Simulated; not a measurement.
## Be2C: accuracy against cost in an optics calculation

Aim: the cheapest settings that give the static response of Be2C within 1 % of the best run.

Method: DFT, PBE, plane-wave PAW, default files, scalar-relativistic, independent-particle optical response without local fields.

The database entry behind the starting cell differs from later determinations by our own check (0.1 to 0.3 % short, probably kX units), so it need not match the best structure at ambient conditions.

### 1. Set-up

Symmetry: Fm-3m, No. 225, cubic system. Conventional cell: a = 4.330 Å, b = 4.330 Å, c = 4.330 Å, α = 90.00°, β = 90.00°, γ = 90.00°. Nearest to C lie 8 Be at 1.87 Å. Be has 4 C at 1.87 Å nearest. Farther neighbours are not listed.

### 2. Ground state and bands

The self-consistent density comes first; it also tells whether there is a gap, which decides the occupations and the need for a Drude term.

input.yaml

```yaml
crystal:
  lattice:
    - [0.0, 2.165, 2.165]
    - [2.165, 0.0, 2.165]
    - [2.165, 2.165, 0.0]
  atoms:
    - { symbol: C, position: [0.0, 0.0, 0.0] }
    - { symbol: Be, position: [0.75, 0.75, 0.75] }
    - { symbol: Be, position: [0.25, 0.25, 0.25] }
kpoints:
  mp_grid: { grid: [9, 9, 9] }
  band_path:
    path:
      - [[0.0, 0.0, 0.0], [0.5, 0.0, 0.5], [0.5, 0.25, 0.75], [0.375, 0.375, 0.75], [0.0, 0.0, 0.0], [0.5, 0.5, 0.5], [0.625, 0.25, 0.625], [0.5, 0.25, 0.75], [0.5, 0.5, 0.5], [0.375, 0.375, 0.75]]
      - [[0.625, 0.25, 0.625], [0.5, 0.0, 0.5]]
    npoints: 5
scf:
  occupations: { method: fermi_dirac, width: 0.05 }
  n_extra_bands: 7
hamiltonian:
  xc: pbe
  pseudopotentials: { kind: paw }
output:
  forces: true
  stress: true
  populations: true
  write_bands: true
```

Started as:

```bash
dft run input.yaml --threads 4 --pin off --max-ram 8192MiB --backend cpu --events-out ev --progress --plain --runs-dir out
```

What it wrote:

```text
[...]
Crystal: 3 atoms, lattice volume = 20.296 Å³
Basis set: ecut = 420 eV, 411 PW (Γ), exchange–correlation on 48×48×48 points (8 copies of the dense FFT grid, shifted against one another)
Bands: 11, of which v1, the nominal top of the filled ones, is band 4 counted from 1 (3 counted from 0)
[...]
Space group: Fm-3m (ITA 225), of the structure as read, at distance tolerance 2.7e-5 Å
k-points: 35 of 729
[...]
preconditioner: auto → none  [insulator: Δε(μ)=1.312 eV  Ē_g=16.930 eV  σ=0.050 eV  W_gap=1.00  n_scr=0 (ndim 8)  ℏωp=23.3 eV  f_vac=0.000  D(μ)=0.00/eV (n_scr^D=0)  ε∞_Penn≈2.9]
[...]
SCF 1 converged in 6 iterations: F = -437.172138 eV  dr2 = 3.02e-10
[...]
SCF converged after 6 iterations
Free energy (F): -437.172138 eV
[...]
Fermi energy:    10.218623 eV
[...]
```

The job ended after 0.35 s (4 threads of Arm Neoverse V2, shared host; peak memory 0.32 GiB).

There is a gap, 1.17 eV on the path, so no carriers' term is needed. The cell is left with a pressure of -0.2 GPa, as it stands unrelaxed at this level.

### 3. Spectrum

The spectrum is a sum over vertical transitions between filled and empty bands at the fixed density, so many empty bands are needed.

input.yaml, the sections that differ from step 2:

```yaml
kpoints:
  mp_grid: { grid: [9, 9, 9] }
scf:
  occupations: { method: fixed }
output:
  optics:
    e_range: [0, 15]
    de: 0.05
    sigma: 0.15
    nscf_kmesh: { grid: [14, 14, 14] }
    bands: { spectra_wanted_up_to: 15 }
# crystal, hamiltonian: as in step 2
```

What it wrote:

```text
[...]
Crystal: 3 atoms, lattice volume = 20.296 Å³
Basis set: ecut = 420 eV, 411 PW (Γ)
Bands: 8, of which v1, the nominal top of the filled ones, is band 4 counted from 1 (3 counted from 0)
[...]
k-points: 35 of 729
[...]
SCF 1 converged in 7 iterations: F = -437.172134 eV  dr2 = 4.62e-12
[...]
SCF converged after 7 iterations
Free energy (F): -437.172134 eV
[...]
Fermi energy:    9.578859 eV
[...]
(head of the table of spectra)
# eps_inf(xx yy zz) = 7.246634 7.246634 7.246634
# eps_inf_bands = all
# eps_inf_summed_bands(xx yy zz) = 7.216477 7.216477 7.216477
# eps_inf_completed(xx yy zz) = 7.246634 7.246634 7.246634
# k_sum = mesh_cells
# eps2_relative_error = 0.0005
# eps_inf_relative_error = 0.0041
# f_sum_n_eff(xx yy zz) = 7.004351 7.004351 7.004351 of n_electrons = 8.000000
# f_sum_n_eff_momentum_only(xx yy zz) = 7.611325 7.611325 7.611325
# n_bands = 14
# n_bands_set_by = photon_energy
# valid_up_to_ev = 18.886026
# evaluated_top_ev = 39.450000
# all_electron_strengths = true
# band_completion = completed
# lanczos_steps = 5
# wanted_up_to_ev = 15.000000
# change_inside_cells = 0.0002 (estimated)
```

Elapsed: 2.1 s, on 4 threads; peak memory 0.48 GiB; 7 s of CPU time.

Im ε, any direction against photon energy; read off at these points:

photon energy (eV), Im ε, any direction and a bar:
```
     3.50        0.0 
     4.00        0.1 
     4.50        2.0 ##
     5.00        2.8 ##
     5.50        3.5 ###
     6.00        5.6 #####
     6.50       10.0 #########
     7.00       23.2 ####################
     7.35       34.2 ##############################
     7.50       30.4 ###########################
     8.00       14.9 #############
     8.50       10.7 #########
     9.00        8.8 ########
     9.50        6.9 ######
    10.00        5.7 #####
    10.50        5.3 #####
    11.00        4.3 ####
    11.50        3.5 ###
    12.00        2.8 ##
    12.50        2.4 ##
    13.00        2.0 ##
    13.50        1.7 #
    14.00        1.4 #
    14.50        1.2 #
    15.00        1.1 #
```

The Im ε, any direction has its highest peak at 7.35 eV. 

### 4. K-mesh of the sum at mesh points

A plain sum over mesh points converges slowly, because sharp features of the joint density of states are sampled at few places.

input.yaml, as its differences from that of step 3:

```diff
@@ -21,3 +21,4 @@
     sigma: 0.15
-    nscf_kmesh: { grid: [14, 14, 14] }
+    nscf_kmesh: { grid: [6, 6, 6] }
+    kdotp_interpolation: "off"
     bands: { spectra_wanted_up_to: 15 }
```

The other runs of the series differ from it in this setting alone.

| k-mesh of the sum at mesh points | electronic dielectric constant ε∞, mean over x, y and z (by symmetry where fewer were run) | against the last (%) | curve against the last (%) | time | memory (GiB) |
| --- | --- | --- | --- | --- | --- |
| 6×6×6 | 7.58 | +4.61 | 53.0 | 0.79 s | 0.32 |
| 7×7×7 | 7.39 | +1.98 | 50.1 | 0.82 s | 0.32 |
| 9×9×9 | 7.274 | +0.38 | 35.9 | 0.88 s | 0.32 |
| 13×13×13 | 7.247 | +0.02 | 24.1 | 1.1 s | 0.34 |
| 17×17×17 | 7.246 | +0.00 | 17.6 | 1.5 s | 0.36 |
| 23×23×23 | 7.246 | +0.00 | 0.0 | 2.5 s | 0.42 |

The curve's departure is the area between Im ε of a run and of the last, over the area under the last, as far as both reach. Times are for 4 threads of Arm Neoverse V2, shared host.

The Im ε has structure finer than the step of the table below, so its rows give means over 0.5 eV, whole bins alone (the curve runs from 0 to 15 eV). Peaks (eV: height): 6×6×6 4.15: 8.24, 5.80: 17.3, 6.90: 45.5, 7.35: 42.7, 8.10: 10.5, 10.40: 13.2, 11.85: 7.29; 13×13×13 7.35: 29.9, 8.00: 25.6, 9.90: 8.30; 23×23×23 7.40: 34.3.

The runs together. The Im ε by photon energy; means over each step:

| photon energy (eV) | 6×6×6 | 13×13×13 | 23×23×23 |
| --- | --- | --- | --- |
| 3.5 | 7.8e-4 | 7.7e-5 | 0 |
| 4.0 | 3.78 | 0.373 | 0.253 |
| 4.5 | 0.637 | 2.06 | 2.00 |
| 5.0 | 0 | 2.33 | 2.82 |
| 5.5 | 2.81 | 4.37 | 3.37 |
| 6.0 | 8.79 | 5.19 | 5.62 |
| 6.5 | 15.6 | 9.92 | 10.5 |
| 7.0 | 34.1 | 25.2 | 23.0 |
| 7.5 | 25.3 | 22.7 | 29.3 |
| 8.0 | 7.10 | 21.9 | 14.3 |
| 8.5 | 7.83 | 10.2 | 11.5 |
| 9.0 | 4.52 | 5.36 | 8.17 |
| 9.5 | 4.73 | 7.50 | 7.46 |
| 10.0 | 8.00 | 6.81 | 5.21 |
| 10.5 | 8.68 | 4.70 | 5.47 |
| 11.0 | 4.85 | 5.39 | 4.30 |
| 11.5 | 5.64 | 3.06 | 3.50 |
| 12.0 | 5.25 | 2.09 | 2.87 |
| 12.5 | 0.589 | 2.69 | 2.28 |
| 13.0 | 1.92 | 2.21 | 2.21 |
| 13.5 | 1.54 | 1.89 | 1.52 |
| 14.0 | 0.965 | 1.12 | 1.36 |
| 14.5 | 0.363 | 1.31 | 1.44 |

From 9×9×9 on, the result stays within 1 % of the last run, at 35 % of its time. The curve still moves by 18 % between the last two runs.

### 5. K-mesh with k·p interpolation

Interpolation inside the mesh's cells should converge on much coarser meshes.

input.yaml, as its differences from that of step 4:

```diff
@@ -22,3 +22,2 @@
     nscf_kmesh: { grid: [6, 6, 6] }
-    kdotp_interpolation: "off"
     bands: { spectra_wanted_up_to: 15 }
```

The other runs of the series differ from it in this setting alone.

| k-mesh with k·p interpolation | electronic dielectric constant ε∞, mean over x, y and z (by symmetry where fewer were run) | against the last (%) | main peak (eV) | curve against the last (%) | time | memory (GiB) |
| --- | --- | --- | --- | --- | --- | --- |
| 6×6×6 | 7.246 | -0.00 | 7.37 | 0.1 | 1 s | 0.4 |
| 8×8×8 | 7.246 | -0.00 | 7.37 | 0.1 | 1.2 s | 0.41 |
| 10×10×10 | 7.246 | -0.00 | 7.37 | 0.0 | 1.6 s | 0.44 |
| 14×14×14 | 7.247 | +0.00 | 7.37 | 0.0 | 2.1 s | 0.48 |
| 18×18×18 | 7.246 | +0.00 | 7.37 | 0.0 | 2.8 s | 0.55 |

Times are for 4 threads of Arm Neoverse V2, shared host.

The runs together. Im ε against photon energy; read off at these points:

| photon energy (eV) | 6×6×6 | 10×10×10 | 18×18×18 |
| --- | --- | --- | --- |
| 3.50 | 0 | 0 | 0 |
| 4.00 | 0.0743 | 0.0737 | 0.0736 |
| 4.50 | 2.01 | 2.01 | 2.01 |
| 5.00 | 2.85 | 2.85 | 2.85 |
| 5.50 | 3.51 | 3.51 | 3.50 |
| 6.00 | 5.59 | 5.58 | 5.59 |
| 6.50 | 9.97 | 9.97 | 9.98 |
| 7.00 | 23.2 | 23.2 | 23.2 |
| 7.35 | 34.1 | 34.2 | 34.2 |
| 7.50 | 30.3 | 30.4 | 30.4 |
| 8.00 | 14.9 | 14.9 | 14.9 |
| 8.50 | 10.8 | 10.7 | 10.7 |
| 9.00 | 8.76 | 8.76 | 8.76 |
| 9.50 | 6.87 | 6.87 | 6.87 |
| 10.00 | 5.74 | 5.74 | 5.74 |
| 10.50 | 5.27 | 5.27 | 5.27 |
| 11.00 | 4.32 | 4.31 | 4.31 |
| 11.50 | 3.50 | 3.50 | 3.50 |
| 12.00 | 2.85 | 2.85 | 2.85 |
| 12.50 | 2.38 | 2.38 | 2.38 |
| 13.00 | 2.03 | 2.04 | 2.05 |
| 13.50 | 1.66 | 1.65 | 1.65 |
| 14.00 | 1.41 | 1.41 | 1.40 |
| 14.50 | 1.24 | 1.24 | 1.24 |
| 15.00 | 1.10 | 1.09 | 1.10 |

Even the cheapest run, 6×6×6, lies within 1 % of the last. The whole curve is within 5 % from 6×6×6 on.

### 6. Number of bands

Each empty band adds transitions at higher energy and a little to the static response.

input.yaml, as its differences from that of step 5:

```diff
@@ -21,3 +21,3 @@
     sigma: 0.15
-    nscf_kmesh: { grid: [6, 6, 6] }
-    bands: { spectra_wanted_up_to: 15 }
+    nscf_kmesh: { grid: [14, 14, 14] }
+    bands: { spectra_wanted_up_to: 6 }
```

The other runs of the series differ from it in this setting alone.

| number of bands | ε∞ from the summed bands alone | against the last (%) | main peak (eV) | time | memory (GiB) |
| --- | --- | --- | --- | --- | --- |
| 9 bands | 7.121 | -1.66 | 7.37 | 1.9 s | 0.43 |
| 11 bands | 7.168 | -1.01 | 7.37 | 2 s | 0.46 |
| 14 bands | 7.216 | -0.34 | 7.37 | 2.1 s | 0.48 |
| 19 bands | 7.234 | -0.10 | 7.37 | 2.5 s | 0.54 |
| 29 bands | 7.241 | +0.00 | 7.37 | 3 s | 0.59 |

Times are for 4 threads of Arm Neoverse V2, shared host.

The runs together. The Im ε, 9 bands = 14 bands = 29 bands by photon energy; read off at these points:

| photon energy (eV) | Im ε, 9 bands = 14 bands = 29 bands |
| --- | --- |
| 3.50 | 0 |
| 4.00 | 0.0747 |
| 4.50 | 2.00 |
| 5.00 | 2.85 |
| 5.50 | 3.51 |
| 6.00 | 5.58 |
| 6.50 | 9.98 |
| 7.00 | 23.2 |
| 7.35 | 34.2 |
| 7.50 | 30.4 |
| 8.00 | 14.9 |
| 8.50 | 10.7 |

From 14 bands on, the result stays within 1 % of the last run, at 69 % of its time. With the program's estimate for the higher bands added, the runs give 7.246 to 7.250, so the estimate removes most of this error.

### 7. Basis size

The basis has to describe filled and empty states alike.

input.yaml, as its differences from that of step 6:

```diff
@@ -16,2 +16,4 @@
   pseudopotentials: { kind: paw }
+basis:
+  ecutwfc: 230.0
 output:
@@ -22,2 +24,2 @@
     nscf_kmesh: { grid: [14, 14, 14] }
-    bands: { spectra_wanted_up_to: 6 }
+    bands: { spectra_wanted_up_to: 15 }
```

The other runs of the series differ from it in this setting alone.

| basis size | electronic dielectric constant ε∞, mean over x, y and z (by symmetry where fewer were run) | against the last (%) | main peak (eV) | curve against the last (%) | time | memory (GiB) |
| --- | --- | --- | --- | --- | --- | --- |
| 230 eV | 7.359 | +1.55 | 7.33 | 3.8 | 1.5 s | 0.47 |
| 290 eV | 7.277 | +0.41 | 7.36 | 1.2 | 1.7 s | 0.48 |
| 360 eV | 7.246 | -0.02 | 7.37 | 0.1 | 1.8 s | 0.48 |
| 420 eV | 7.247 | -0.01 | 7.37 | 0.0 | 2.1 s | 0.48 |
| 520 eV | 7.247 | +0.00 | 7.37 | 0.0 | 2.3 s | 0.5 |
| 670 eV | 7.247 | +0.00 | 7.37 | 0.0 | 3 s | 0.51 |

Times are for 4 threads of Arm Neoverse V2, shared host.

From 290 eV on, the result stays within 1 % of the last run, at 56 % of its time. The whole curve is within 5 % from 230 eV on.

### 8. K-mesh of the static perturbation run

This series holds local fields and the functional's kernel, unlike the sums above. Perturbation theory needs no empty bands, but the field response converges with the mesh more slowly than the energy.

input.yaml, the sections that differ from step 7:

```yaml
kpoints:
  mp_grid: { grid: [5, 5, 5] }
dielectric:
  field_mesh: kpoints
# crystal, scf, hamiltonian: as in step 7
# basis: removed
# output: removed
```

The other runs of the series differ from it in this setting alone.

| k-mesh of the static perturbation run | electronic dielectric constant ε∞, mean over x, y and z (by symmetry where fewer were run) | against the last (%) | time | memory (GiB) |
| --- | --- | --- | --- | --- |
| 5×5×5 | 6.664 | -4.48 | 0.55 s | 0.33 |
| 6×6×6 | 6.812 | -2.36 | 0.76 s | 0.34 |
| 9×9×9 | 6.955 | -0.31 | 1.6 s | 0.36 |
| 12×12×12 | 6.977 | +0.00 | 3.5 s | 0.41 |

Times are for 4 threads of Arm Neoverse V2, shared host.

From 9×9×9 on, the result stays within 1 % of the last run, at 47 % of its time.

### 9. Outcome

```yaml
k_mesh_of_the_sum_at_mesh_points: 9×9×9 (7.274, 0.88 s)
k_mesh_with_k_p_interpolation: 6×6×6 (7.246, 1 s)
number_of_bands: 14 bands (7.216, 2.1 s)
basis_size: 290 eV (7.277, 1.7 s)
k_mesh_of_the_static_perturbation_run: 9×9×9 (6.955, 1.6 s)
```

In words: Settings that hold the static response within 1 %: k-mesh of the sum at mesh points: 9×9×9; k-mesh of the static perturbation run: 9×9×9; number of bands (summed bands alone): 14 bands; basis size: 290 eV; k-mesh with k·p interpolation: 6×6×6. The static response is most sensitive to the k-mesh of the sum at mesh points, where the cheapest run is off by 4.6 %. For the whole curve within 5 %: k-mesh with k·p interpolation: 6×6×6; basis size: 230 eV. Converging each setting alone doesn't prove that they hold together. Convergence concerns the numerics only. In the base spectrum excitons and phonon-assisted transitions are missing, and so are local fields; PBE gaps are as a rule too small, which pulls the onset down and ε∞ up. In the base run ε includes the program's bounded estimate of what the bands above those summed add.

[Logs are printed without paths, hosts, clocks, repeated set-up lines and the standing remarks that a program may print on its own settings, such as how far it seeks lower states.]

[Hosts, paths, dates, database ids (printed as entryN), source tags and the programs' standing remarks are cut or masked in the printed files.]
